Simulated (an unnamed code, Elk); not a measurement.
# Energy-loss spectra of CaP2 (model structure) at finite momentum

What would EELS show for CaP2 (model structure) at finite q? The cell was made here by substitution or stacking, whether or not such a phase is known. It was built so: All N replaced by P and Sr replaced by Ca in the I4/mmm structure of SrN2. The cell is first relaxed with the unnamed code.

Program: Elk 11.2.3 (patched build). Level of theory: DFT, PBE, all-electron APW+lo, Dirac cores, scalar-relativistic bands, RPA, finite momentum transfer. Results are calculated unless marked as measured.

Most raw output is cut from this account.

### Step 1. Starting point

Symmetry: I4/mmm, No. 139, tetragonal system. Conventional cell: a = 4.351 Å, b = 4.351 Å, c = 7.172 Å, α = 90.00°, β = 90.00°, γ = 90.00°. Nearest to Ca lie 10 P at 2.89 to 3.16 Å. P has 1 P at 1.40 Å and 5 Ca at 2.89 to 3.16 Å nearest. All N replaced by P and Sr replaced by Ca in the I4/mmm structure of SrN2. Farther neighbours are not listed.

### Step 2. Relaxation

The structure was built or cut out here, so it is relaxed before any spectrum is computed.

This step: DFT, PBE, plane-wave PAW, default files, scalar-relativistic, relaxation (unnamed code).

File input.yaml:

```yaml
crystal:
  lattice:
    - [-2.17572393, 2.17572393, 3.58592911]
    - [2.17572393, -2.17572393, 3.58592911]
    - [2.17572393, 2.17572393, -3.58592911]
  atoms:
    - { symbol: Ca, position: [0.0, 0.0, 0.0] }
    - { symbol: P, position: [0.5976, 0.5976, 0.0] }
    - { symbol: P, position: [0.4024, 0.4024, 0.0] }
kpoints:
  mp_grid: { grid: [7, 7, 7] }
scf:
  occupations: { method: fermi_dirac, width: 0.05 }
hamiltonian:
  xc: pbe
output:
  forces: true
  stress: true
  write_density: true
  write_potential: true
  elf: true
  volumetric_format: npy
relax:
  f_tol: 0.02
  max_steps: 50
  cell: {}
```

The run is started by

```sh
$ dft run input.yaml --threads 2 --pin off --max-ram 5120MiB --backend cpu --events-out ev --progress --plain --runs-dir out
```

It took 15 s on 2 threads of Arm Neoverse V2, shared host; peak memory 0.35 GiB.

The steps of the relaxation:

| step | energy less that of the first step (eV) | largest force component (eV/Å) | pressure (GPa) | volume (Å³) |
| --- | --- | --- | --- | --- |
| 1 | 0.0000 | 63.5435 | 66.22 | 67.90 |
| 2 | -11.8390 | 8.4388 | 13.46 | 65.56 |
| 3 | -12.4706 | 4.9271 | 8.28 | 64.85 |
| 4 | -12.8687 | 1.5211 | 3.55 | 64.14 |
| 5 | -12.9187 | 0.1569 | 0.42 | 66.05 |
| 6 | -12.9313 | 0.0125 | 0.46 | 65.41 |
| 7 | -12.9371 | 0.0387 | -0.17 | 66.23 |
| 8 | -12.9381 | 0.0075 | 0.00 | 65.83 |
| 9 | -12.9382 | 0.0004 | 0.00 | 65.82 |
| 10* | -12.9400 | 0.0018 | 0.04 | 65.82 |
| 11 | -12.9401 | 0.0006 | 0.00 | 65.86 |
| 12* | -12.9401 | 0.0006 | 0.00 | 65.86 |

Relaxation steps marked * repeat the geometry before them on a plane-wave basis chosen anew for their cell, so energy and pressure can jump there.

Forces are held to the 16 operations that the run works with; a distortion that breaks them can't arise in this run.

| conventional cell, symmetrised | before | after | change |
| --- | --- | --- | --- |
| a (Å) | 4.351 | 4.069 | -6.5 % |
| b (Å) | 4.351 | 4.069 | -6.5 % |
| c (Å) | 7.172 | 7.957 | +10.9 % |
| volume (Å³/atom) | 22.63 | 21.95 | -3.0 % |

The atoms that moved most (Å, as changes of fractional coordinates times the final cell):

| atom | dx | dy | dz | length |
| --- | --- | --- | --- | --- |
| P2 | 0.000 | 0.000 | 0.264 | 0.264 |
| P3 | 0.000 | 0.000 | -0.264 | 0.264 |

Final coordinates:

```xyz
3
Lattice="-2.0344 2.0344 3.9786 2.0344 -2.0344 3.9786 2.0344 2.0344 -3.9786" Properties=species:S:1:pos:R:3 pbc="T T T"
Ca    0.0000    0.0000    0.0000
P     0.0000    0.0000    5.0188
P     0.0000    0.0000    2.9383
```

The relaxation ends with a largest force component of 5.5e-4 eV/Å and a pressure of 0.00 GPa.

### Step 3. Ground state

The self-consistent density comes first; it also tells whether there is a gap, which decides the occupations and the need for a Drude term.

This step: DFT, PBE, all-electron APW+lo, Dirac cores, scalar-relativistic bands, ground state (Elk 11.2.3 (patched build)).

File elk.in:

```
tasks
  0
  120

xctype
  20

nempty
  14

lorbcnd
  .true.

rgkmax
  7.0

swidth
  0.0018375

maxscl
  100

epsengy
  1e-05

sppath
  './'

avec
  -3.8443872137 3.8443872137 7.5184386928
  3.8443872137 -3.8443872137 7.5184386928
  3.8443872137 3.8443872137 -7.5184386928

atoms
  2
  'Ca.in'
  1
  0.0000000000 0.0000000000 0.0000000000   0.000 0.000 0.000
  'P.in'
  2
  0.6307322443 0.6307322443 1.0000000000   0.000 0.000 0.000
  0.3692677557 0.3692677557 1.0000000000   0.000 0.000 0.000

ngridk
  7 7 7

vkloff
  0.0500 0.1500 0.2500
```

The run is started by

```sh
$ OMP_NUM_THREADS=2 elk
```

This step gave:

```
total energy           : -1365 Ha
Fermi energy           : 5.975 eV
DOS at the Fermi level : 1.909 states/eV/cell
```

There are states at the Fermi level within the smearing, so the occupations stay smeared.

### Step 4. Loss at finite momentum

At finite momentum transfer the loss function −Im 1/ε shows plasmons and single-particle transitions.

This step: DFT, PBE, all-electron APW+lo, Dirac cores, scalar-relativistic bands, RPA, finite momentum transfer (Elk 11.2.3 (patched build)).

Changes to elk.in since step 3:

```diff
@@ -1,4 +1,12 @@
 tasks
-  0
-  120
+  320
+
+fxctype
+  1
+
+gmaxrf
+  2
+
+vecql
+  0.5714285714 0.0000000000 0.0000000000
 
@@ -17,9 +25,7 @@
 swidth
-  0.0018375
+  0.0110248
 
-maxscl
-  100
-
-epsengy
-  1e-05
+wplot
+  400 100 0
+  0.0 1.10248
```

The run is started by

```sh
$ OMP_NUM_THREADS=2 elk
```

This step gave:

- centre of weight of the strongest loss peak in the window: 20.15 eV

|q| = 0.99 Å⁻¹. The momentum lies along (0.00, 0.89, 0.46); sum at mesh points, not converged in k. The loss function −Im 1/ε(q,E), q = 0.99 Å⁻¹ by energy loss; read off at these points:

| energy loss (eV) | loss function −Im 1/ε(q,E), q = 0.99 Å⁻¹ |
| --- | --- |
| 1.0 | 0.0354 |
| 2.0 | 0.0823 |
| 3.0 | 0.109 |
| 4.0 | 0.111 |
| 5.0 | 0.107 |
| 6.0 | 0.126 |
| 7.0 | 0.145 |
| 8.0 | 0.214 |
| 9.0 | 0.252 |
| 10.0 | 0.269 |
| 11.0 | 0.331 |
| 12.0 | 0.367 |
| 13.0 | 0.434 |
| 14.0 | 0.529 |
| 15.0 | 0.602 |
| 16.0 | 0.660 |
| 17.0 | 0.830 |
| 18.0 | 1.13 |
| 19.0 | 1.42 |
| 19.6 | 1.46 |
| 20.0 | 1.45 |
| 21.0 | 1.20 |
| 22.0 | 1.11 |
| 23.0 | 0.977 |
| 24.0 | 0.802 |
| 25.0 | 0.595 |
| 26.0 | 0.501 |
| 27.0 | 0.437 |
| 28.0 | 0.393 |
| 29.0 | 0.343 |

The loss function −Im 1/ε(q,E), q = 0.99 Å⁻¹ has its highest peak at 19.6 eV.

### Step 5. Outcome

```
centre of weight of the strongest loss peak in the window (loss at finite momentum, q = 0.99 per Å) : 20.1 eV
```

At q = 0.99 Å⁻¹ the loss function has distinct maxima near 19.7 eV. Heights and fine structure depend on the k-mesh and the broadening typed. The window ends at 30 eV, and stronger loss can lie above it. Besides steps told in other documents, this task had 2 runs with a known fault of program or setting; those not told in a step above aren't shown.

[Machine, clock and banner lines and Python warnings are left out of the logs.]

[Logs are printed without paths, hosts, clocks, repeated set-up lines and the standing remarks that a program may print on its own settings, such as how far it seeks lower states.]

[Hosts, paths, dates, database ids (printed as entryN), source tags and the programs' standing remarks are cut or masked in the printed files.]
